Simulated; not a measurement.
# ZrO2 (P2_1/c): the host for defect calculations, part 2 of 2

Aim: the runs on the perfect crystal ZrO2 (P2_1/c) that a defect calculation needs first.

Plane-wave PAW DFT, PBEsol; relaxation of the host's cell and atoms; PAW set soft_1 (the session's first sound run).

So far. Step 3 (Dielectric tensors of the host): The principal values of the electronic dielectric tensor are 5.00, 5.46 and 5.47. The principal values of the static dielectric tensor are 16.87, 21.49 and 23.57.

### Step 4. Defect free supercell relaxed in its symmetry

This cell, the one that will hold the defects, is built from the relaxed host. Its coarser k-points can move the atoms a little, so it is relaxed from the symmetric sites, as the reference for the test of stability.

This step: plane-wave PAW DFT, PBEsol; relaxation of the defect-free supercell in its symmetry; PAW set soft_1.

System of this step: ZrO2 (P2_1/c). The cell holds 96 atoms: 32 Zr and 64 O. Its edges and angles: a = 10.256 Å, b = 10.422 Å, c = 10.592 Å, α = 90.0°, β = 99.6°, γ = 90.0°.

Input file pristine.symmetric/input.yaml:

```yaml
crystal:
  lattice:
    - [10.2558166326, 0.0, -0.0142250002]
    - [0.0, 10.4224558418, 0.0]
    - [-1.7533992534, 0.0, 10.4458632085]
  atoms:
    - { symbol: Zr, position: [0.3614241131, 0.478364186, 0.3952631657] }
    - { symbol: Zr, position: [0.3614241131, 0.271635814, 0.1452631656] }
    - { symbol: Zr, position: [0.1385758869, 0.228364186, 0.3547368343] }
    - { symbol: Zr, position: [0.1385758869, 0.021635814, 0.1047368344] }
    - { symbol: O, position: [0.0349890657, 0.0817622649, 0.4206735136] }
    - { symbol: O, position: [0.0349890657, 0.1682377351, 0.1706735136] }
    - { symbol: O, position: [0.2756693928, 0.1288590222, 0.0102436683] }
    - { symbol: O, position: [0.2243306072, 0.3788590222, 0.2397563318] }
    - { symbol: O, position: [0.2756693928, 0.1211409778, 0.2602436682] }
    - { symbol: O, position: [0.2243306072, 0.3711409778, 0.4897563318] }
    - { symbol: O, position: [0.4650109343, 0.3317622649, 0.3293264864] }
    - { symbol: O, position: [0.4650109343, 0.4182377351, 0.0793264864] }
    - { symbol: Zr, position: [0.3614241131, 0.478364186, 0.8952631656] }
    - { symbol: Zr, position: [0.3614241131, 0.271635814, 0.6452631656] }
    - { symbol: Zr, position: [0.1385758869, 0.228364186, 0.8547368343] }
    - { symbol: Zr, position: [0.1385758869, 0.021635814, 0.6047368344] }
    - { symbol: O, position: [0.0349890657, 0.0817622649, 0.9206735136] }
    - { symbol: O, position: [0.0349890657, 0.1682377351, 0.6706735135] }
    - { symbol: O, position: [0.2756693928, 0.1288590222, 0.5102436682] }
    - { symbol: O, position: [0.2243306072, 0.3788590222, 0.7397563318] }
    - { symbol: O, position: [0.2756693928, 0.1211409778, 0.7602436682] }
    - { symbol: O, position: [0.2243306072, 0.3711409778, 0.9897563318] }
    - { symbol: O, position: [0.4650109343, 0.3317622649, 0.8293264865] }
    - { symbol: O, position: [0.4650109343, 0.4182377351, 0.5793264864] }
    - { symbol: Zr, position: [0.3614241131, 0.978364186, 0.3952631657] }
    - { symbol: Zr, position: [0.3614241131, 0.771635814, 0.1452631656] }
    - { symbol: Zr, position: [0.1385758869, 0.728364186, 0.3547368343] }
    - { symbol: Zr, position: [0.1385758869, 0.521635814, 0.1047368344] }
    - { symbol: O, position: [0.0349890657, 0.5817622649, 0.4206735136] }
    - { symbol: O, position: [0.0349890657, 0.6682377351, 0.1706735136] }
[... 60 atom lines left out ...]
    - { symbol: O, position: [0.7756693928, 0.6288590222, 0.5102436682] }
    - { symbol: O, position: [0.7243306072, 0.8788590222, 0.7397563318] }
    - { symbol: O, position: [0.7756693928, 0.6211409778, 0.7602436682] }
    - { symbol: O, position: [0.7243306072, 0.8711409778, 0.9897563318] }
    - { symbol: O, position: [0.9650109343, 0.8317622649, 0.8293264865] }
    - { symbol: O, position: [0.9650109343, 0.9182377351, 0.5793264864] }
basis:
  ecutwfc: 420
  xc_grid: 2
hamiltonian:
  xc: pbesol
  pseudopotentials: { kind: paw, paw: { folder: soft_1 }, xc_functional: pbe }
kpoints:
  mp_grid: { grid: [1, 1, 1] }
scf:
  occupations: { method: fermi_dirac, width: 0.01 }
  max_iter: 100
  lower_state_search: "off"
output:
  forces: true
relax:
  f_tol: 0.015
  max_steps: 60
  escape_saddle: false
checkpoint:
  write: "../pristine.symmetric.run"
  compress: false
  write_wavefunctions: false
  write_every: 100000
```

Run with:

```bash
$ dft run input.yaml --threads 32 --pin off --max-ram 84787MiB --backend cuda --events-out ev --progress --plain --runs-dir out --max-vram 78GiB
```

Numbers of over 12 decimals in the logs are rounded to 6 here.

Log:

```text
[...]
device memory: the entry about to start is reckoned to put 3.7 GiB on a device that reports 174.4 GiB free (of which the cap on the GPU budget leaves the run 78.0 GiB)
GPU FFT provider: cuFFT
GPU libraries: cuBLAS 13.8.1, cuFFT 12.4.0, cuSOLVER 12.3.2
GPU matrix products: emulated (plane waves: as basis.precision tells), large ones in fixed point in workspaces of 1.00 GiB
Crystal: 96 atoms, lattice volume = 1116.307 Å³
Basis set: ecut = 420 eV, 21833 PW (Γ), exchange–correlation on 144×144×144 points (8 copies of the dense FFT grid, shifted against one another)
Bands: 480, of which v1, the nominal top of the filled ones, is band 384 counted from 1 (383 counted from 0)
Symmetry: 32 space group operations
[...]
k-points: 1
[...]
GPU buffer pool allocated for 373248 grid points (all kernels)
GPU transforms: local potential and band sums: pruned to the plane-wave sphere, on 72×72×72
[...]
SCF iter   1: F=—  HF=-168188.908416 eV  |Δ(HF+E_count)|=         —  Δρ=5.21e-2  dr2=2.77e1  Hψ=1729
[...]
SCF iter   9: F=-168185.457623 eV  HF=-168185.457623 eV  |Δ(HF+E_count)|=   1.11e-5  Δρ=4.83e-6  dr2=2.88e-7  Hψ=1438
SCF 1 converged in 9 iterations: F = -168185.457623 eV  dr2 = 2.88e-7
[...]
relax step   1: F+E_penalty+E_count = -168185.45762338 eV  Δ(F+E_penalty+E_count) = +0.000e0 eV  max|allowed force component| = 1.384e-2 eV/Å  Δτ_max = 0.0000 Å  (9 SCF iters, dr2 threshold 5.63e-6 eV, accepted)
[...]
SCF iter   3: F=-168185.457623 eV  HF=-168185.457623 eV  |Δ(HF+E_count)|=   1.15e-7  Δρ=2.12e-6  dr2=4.31e-8  Hψ=1252
SCF 2 converged in 3 iterations: F = -168185.457623 eV  dr2 = 4.31e-8
relax step   2: F+E_penalty+E_count = -168185.45762342 eV  Δ(F+E_penalty+E_count) = -3.848e-8 eV  max|allowed force component| = 1.384e-2 eV/Å  Δτ_max = 0.0000 Å  (3 SCF iters, accepted)
SCF converged after 3 iterations
Free energy (F): -168185.457623 eV
[...]
Internal energy: -168185.457623 eV  (E = F + TS)
E sigma→0 (E₀):  -168185.457623 eV
Fermi energy:    12.244474 eV
[...]
--- Forces (eV/Å), atoms counted from 1 ---
  atom   1  Zr     0.01168384    -0.01383824     0.00984168
  atom   2  Zr     0.01168384     0.01383824     0.00984168
  atom   3  Zr    -0.01168384    -0.01383824    -0.00984168
  atom   4  Zr    -0.01168384     0.01383824    -0.00984168
  atom   5  O      0.00043025    -0.00131157     0.01136325
  atom   6  O      0.00043025     0.00131157     0.01136325
  [... 90 more lines of this table ...]
  max |Σ_I F_I| component: 1.11e-17 eV/Å
--- Relaxed structure (2 steps of the walk, 2 accepted, 0 SCFs on fresh bases) ---
  F+E_penalty+E_count = -168185.45762342 eV   max|allowed force component| = 1.384e-2 eV/Å
  atoms:
    - { symbol: Zr, position: [0.3614241131, 0.478364, 0.395263] }
    - { symbol: Zr, position: [0.361424, 0.271635814, 0.145263] }
    - { symbol: Zr, position: [0.1385758869, 0.228364, 0.354737] }
    - { symbol: Zr, position: [0.138576, 0.021636, 0.104737] }
    - { symbol: O, position: [0.0349890657, 0.081762, 0.420674] }
    - { symbol: O, position: [0.0349890657, 0.168238, 0.170674] }
  [... 90 more lines of this table ...]
```

Run time: 2.3 s. Hardware: 1 × NVIDIA GB200 with 32 threads of Arm Neoverse V2, shared host; peak memory 1.1 GiB.

No atom moved by 0.005 Å in the relaxation.

### Step 5. Defect free supercell relaxed from displaced atoms

This step: plane-wave PAW DFT, PBEsol; relaxation of the defect-free supercell from random displacements, a test of the host's stability; PAW set soft_1.

pristine.rattled/input.yaml, as its differences from pristine.symmetric/input.yaml of step 4:

```diff
@@ -59,6 +59,6 @@
   f_tol: 0.015
-  max_steps: 60
-  escape_saddle: false
+  max_steps: 120
+  random_displacement: { amplitude: 0.06, seed: 9747 }
 checkpoint:
-  write: "../pristine.symmetric.run"
+  write: "../pristine.rattled.run"
   compress: false
```

Log:

```text
[...]
Crystal: 96 atoms, lattice volume = 1116.307 Å³
Basis set: ecut = 420 eV, 21833 PW (Γ), exchange–correlation on 144×144×144 points (8 copies of the dense FFT grid, shifted against one another)
Bands: 480, of which v1, the nominal top of the filled ones, is band 384 counted from 1 (383 counted from 0)
Symmetry: 1 space group operations
k-points: 1
[...]
SCF iter   1: F=—  HF=-168186.301111 eV  |Δ(HF+E_count)|=         —  Δρ=5.30e-2  dr2=2.89e1  Hψ=1725
[...]
SCF iter   2: F=—  HF=-168183.548988 eV  |Δ(HF+E_count)|=    2.75e0  Δρ=3.11e-2  dr2=9.53e0  Hψ=779
[...]
SCF iter  10: F=-168182.401717 eV  HF=-168182.401717 eV  |Δ(HF+E_count)|=   2.63e-7  Δρ=7.81e-6  dr2=6.99e-7  Hψ=1433
SCF 1 converged in 10 iterations: F = -168182.401717 eV  dr2 = 6.99e-7
[...]
relax step   1: F+E_penalty+E_count = -168182.40171721 eV  Δ(F+E_penalty+E_count) = +0.000e0 eV  max|allowed force component| = 2.428e0 eV/Å  Δτ_max = 0.0000 Å  (10 SCF iters, dr2 threshold 5.63e-6 eV, accepted)
[...]
relax step   2: F+E_penalty+E_count = -168184.59934792 eV  Δ(F+E_penalty+E_count) = -2.198e0 eV  max|allowed force component| = 1.075e0 eV/Å  Δτ_max = 0.1242 Å  (7 SCF iters, dr2 threshold 1.00e-4 eV, accepted)
relax step   3: F+E_penalty+E_count = -168185.45629996 eV  Δ(F+E_penalty+E_count) = -8.570e-1 eV  max|allowed force component| = 3.546e-2 eV/Å  Δτ_max = 0.0760 Å  (5 SCF iters, dr2 threshold 7.22e-5 eV, accepted)
relax step   4: F+E_penalty+E_count = -168185.45632376 eV  Δ(F+E_penalty+E_count) = -2.379e-5 eV  max|allowed force component| = 3.563e-2 eV/Å  Δτ_max = 0.0000 Å  (5 SCF iters, accepted)
[...]
SCF iter   1: F=—  HF=-168185.455043 eV  |Δ(HF+E_count)|=         —  Δρ=5.24e-4  dr2=1.89e-3  Hψ=814
[...]
SCF iter   2: F=—  HF=-168185.454812 eV  |Δ(HF+E_count)|=   2.31e-4  Δρ=2.89e-4  dr2=5.88e-4  Hψ=552
[...]
SCF iter   7: F=-168185.458831 eV  HF=-168185.458831 eV  |Δ(HF+E_count)|=   2.24e-8  Δρ=1.07e-6  dr2=1.12e-8  Hψ=1244
SCF 5 converged in 7 iterations: F = -168185.458831 eV  dr2 = 1.12e-8
[...]
relax step   5: F+E_penalty+E_count = -168185.45883132 eV  Δ(F+E_penalty+E_count) = -2.508e-3 eV  max|allowed force component| = 2.925e-3 eV/Å  Δτ_max = 0.0146 Å  (7 SCF iters, accepted)
SCF converged after 7 iterations
Free energy (F): -168185.458831 eV
[...]
Internal energy: -168185.458831 eV  (E = F + TS)
E sigma→0 (E₀):  -168185.458831 eV
Fermi energy:    12.244694 eV
[...]
--- Forces (eV/Å), atoms counted from 1 ---
  atom   1  Zr    -0.00019722    -0.00024505     0.00148051
  atom   2  Zr     0.00054158     0.00176779     0.00197533
  atom   3  Zr    -0.00061398    -0.00052946    -0.00044126
  atom   4  Zr    -0.00088240     0.00085890     0.00034177
  atom   5  O      0.00108612    -0.00019652     0.00059357
  atom   6  O      0.00207762    -0.00153635     0.00046696
  [... 90 more lines of this table ...]
  max |Σ_I F_I| component: 4.22e-5 eV/Å
--- Relaxed structure (5 steps of the walk, 5 accepted, 0 SCFs on fresh bases) ---
  F+E_penalty+E_count = -168185.45883132 eV   max|allowed force component| = 2.925e-3 eV/Å
  atoms:
    - { symbol: Zr, position: [0.361990, 0.478944, 0.395421] }
    - { symbol: Zr, position: [0.361982, 0.272503, 0.145435] }
    - { symbol: Zr, position: [0.139085, 0.228958, 0.354895] }
    - { symbol: Zr, position: [0.139090, 0.022511, 0.104911] }
    - { symbol: O, position: [0.035323, 0.082907, 0.421281] }
    - { symbol: O, position: [0.035321, 0.168575, 0.171275] }
  [... 90 more lines of this table ...]
```

Elapsed: 4.3 s, on 1 × NVIDIA GB200 with 32 threads; peak memory 1.1 GiB.

Relaxation path:

```csv
step,energy less that of the first step (eV),largest force component (eV/Å)
1,0.0000,2.4278
2,-2.1976,1.0746
3,-3.0546,0.0355
4,-3.0546,0.0356
5,-3.0571,0.0029
```

The relaxation ends 32 meV an atom lower than the displaced start, with a largest force component of 0.0029 eV/Å.

### Step 6. Host on a dense mesh

This step: plane-wave PAW DFT, PBEsol; single point of the defect-free host, a test of the k-point sampling; PAW set soft_1.

System of this step: ZrO2 (P2_1/c). Symmetry: P2_1/c, No. 14, monoclinic system. The conventional cell has a = 5.128 Å, b = 5.211 Å, c = 5.296 Å, α = 90.00°, β = 99.61°, γ = 90.00°. Nearest to Zr lie 7 O at 2.05 to 2.25 Å. Nearest to O lie 3 Zr at 2.05 to 2.15 Å. Nearest to O lie 4 Zr at 2.15 to 2.25 Å. Farther neighbours and most contacts between anions are not listed.

Input file dense/input.yaml:

```yaml
crystal:
  lattice:
    - [5.1279083163, 0.0, -0.0071125001]
    - [0.0, 5.2112279209, 0.0]
    - [-0.8766996267, 0.0, 5.2229316043]
  atoms:
    - { symbol: Zr, position: [0.7228482262, 0.956728372, 0.7905263313] }
    - { symbol: Zr, position: [0.7228482262, 0.543271628, 0.2905263313] }
    - { symbol: Zr, position: [0.2771517738, 0.456728372, 0.7094736687] }
    - { symbol: Zr, position: [0.2771517738, 0.043271628, 0.2094736687] }
    - { symbol: O, position: [0.0699781314, 0.1635245298, 0.8413470271] }
    - { symbol: O, position: [0.0699781314, 0.3364754702, 0.3413470271] }
    - { symbol: O, position: [0.5513387855, 0.2577180443, 0.0204873365] }
    - { symbol: O, position: [0.4486612145, 0.7577180443, 0.4795126635] }
    - { symbol: O, position: [0.5513387855, 0.2422819557, 0.5204873365] }
    - { symbol: O, position: [0.4486612145, 0.7422819557, 0.9795126635] }
    - { symbol: O, position: [0.9300218686, 0.6635245298, 0.6586529729] }
    - { symbol: O, position: [0.9300218686, 0.8364754702, 0.1586529729] }
basis:
  ecutwfc: 420
  xc_grid: 2
hamiltonian:
  xc: pbesol
  pseudopotentials: { kind: paw, paw: { folder: soft_1 }, xc_functional: pbe }
kpoints:
  mp_grid: { grid: [6, 6, 6] }
scf:
  occupations: { method: fermi_dirac, width: 0.01 }
  max_iter: 100
  lower_state_search: "off"
checkpoint:
  write: "../dense.run"
  compress: false
  write_wavefunctions: false
  write_every: 100000
```

Log:

```text
[...]
GPU FFT provider: cuFFT
GPU libraries: cuBLAS 13.8.1, cuFFT 12.4.0, cuSOLVER 12.3.2
[...]
Crystal: 12 atoms, lattice volume = 139.538 Å³
Basis set: ecut = 420 eV, 2735 PW (Γ), exchange–correlation on 72×72×72 points (8 copies of the dense FFT grid, shifted against one another)
Bands: 60, of which v1, the nominal top of the filled ones, is band 48 counted from 1 (47 counted from 0)
Symmetry: 4 space group operations
[...]
k-points: 80 of 216
[...]
GPU buffer pool allocated for 46656 grid points (all kernels)
[...]
SCF iter   1: F=—  HF=-21023.644070 eV  |Δ(HF+E_count)|=         —  Δρ=5.20e-2  dr2=3.43e0  Hψ=17641
[...]
SCF iter   9: F=-21023.217648 eV  HF=-21023.217648 eV  |Δ(HF+E_count)|=   1.36e-6  Δρ=4.48e-6  dr2=3.27e-8  Hψ=13022
SCF 1 converged in 9 iterations: F = -21023.217648 eV  dr2 = 3.27e-8
[...]
SCF converged after 9 iterations
Free energy (F): -21023.217648 eV
[...]
Internal energy: -21023.217648 eV  (E = F + TS)
E sigma→0 (E₀):  -21023.217648 eV
Fermi energy:    12.242516 eV
[...]
```

Elapsed: 1.7 s, on 1 × NVIDIA GB200 with 32 threads; peak memory 0.88 GiB.

### Step 7. Defect free supercell at the zone centre

The supercell is run at the zone centre, to see how far that sampling misses the dense mesh.

System of this step: ZrO2 (P2_1/c). The cell holds 96 atoms: 32 Zr and 64 O. Its edges and angles: a = 10.256 Å, b = 10.422 Å, c = 10.592 Å, α = 90.0°, β = 99.6°, γ = 90.0°.

pristine.sampling_gamma/input.yaml, as its differences from pristine.rattled/input.yaml of step 5:

```diff
@@ -55,10 +55,4 @@
   lower_state_search: "off"
-output:
-  forces: true
-relax:
-  f_tol: 0.015
-  max_steps: 120
-  random_displacement: { amplitude: 0.06, seed: 9747 }
 checkpoint:
-  write: "../pristine.rattled.run"
+  write: "../pristine.sampling_gamma.run"
   compress: false
```

Log:

```text
[...]
GPU FFT provider: cuFFT
GPU libraries: cuBLAS 13.8.1, cuFFT 12.4.0, cuSOLVER 12.3.2
[...]
Crystal: 96 atoms, lattice volume = 1116.307 Å³
Basis set: ecut = 420 eV, 21833 PW (Γ), exchange–correlation on 144×144×144 points (8 copies of the dense FFT grid, shifted against one another)
Bands: 480, of which v1, the nominal top of the filled ones, is band 384 counted from 1 (383 counted from 0)
Symmetry: 32 space group operations
[...]
k-points: 1
[...]
GPU buffer pool allocated for 373248 grid points (all kernels)
[...]
SCF iter   1: F=—  HF=-168188.908422 eV  |Δ(HF+E_count)|=         —  Δρ=5.21e-2  dr2=2.77e1  Hψ=1729
[...]
SCF iter  10: F=-168185.457623 eV  HF=-168185.457623 eV  |Δ(HF+E_count)|=   2.63e-7  Δρ=8.47e-7  dr2=8.34e-9  Hψ=1172
SCF 1 converged in 10 iterations: F = -168185.457623 eV  dr2 = 8.34e-9
[...]
SCF converged after 10 iterations
Free energy (F): -168185.457623 eV
[...]
Internal energy: -168185.457623 eV  (E = F + TS)
E sigma→0 (E₀):  -168185.457623 eV
Fermi energy:    12.244472 eV
[...]
```

The job ended after 1.6 s (1 × NVIDIA GB200 with 32 threads; peak memory 1.1 GiB; 3.2 s of CPU time).

### Step 8. What came out

| Quantity | Value |
| --- | --- |
| primitive cell vectors, lengths | 5.128, 5.211, 5.296 Å |
| electronic dielectric constant | principal values (5.00, 5.46, 5.47) |
| static dielectric constant | principal values (16.87, 21.49, 23.57) |
| gap on the k-mesh of the response run (PBEsol) | 3.63 eV |
| supercell relaxed in its symmetry less the displaced and relaxed one | 0.001 eV |
| energy an atom at the zone centre alone less that on the dense mesh | 0.003 eV |

What this shows: Step 5: The energy fell by 3.057 eV from the randomly displaced start; against the sites as typed, O72 ends farthest off, by 0.01 Å, once the mean shift is taken out. The displaced cell ends within 0.01 eV of the symmetric one relaxed in its symmetry, so no lower structure shows in this supercell. The k-mesh can miss the band edges, so this gap is an upper bound at this level. All at zero temperature.

[Logs are printed without paths, hosts, clocks, repeated set-up lines and the standing remarks that a program may print on its own settings, such as how far it seeks lower states.]

[Hosts, paths, dates, database ids (printed as entryN), source tags and the programs' standing remarks are cut or masked in the printed files.]

[Runs of the host that timed out are not shown.]

[For some hosts the program warned that the k-mesh of the response run may be too coarse for force constants and the static dielectric constant; such warnings are not always shown.]
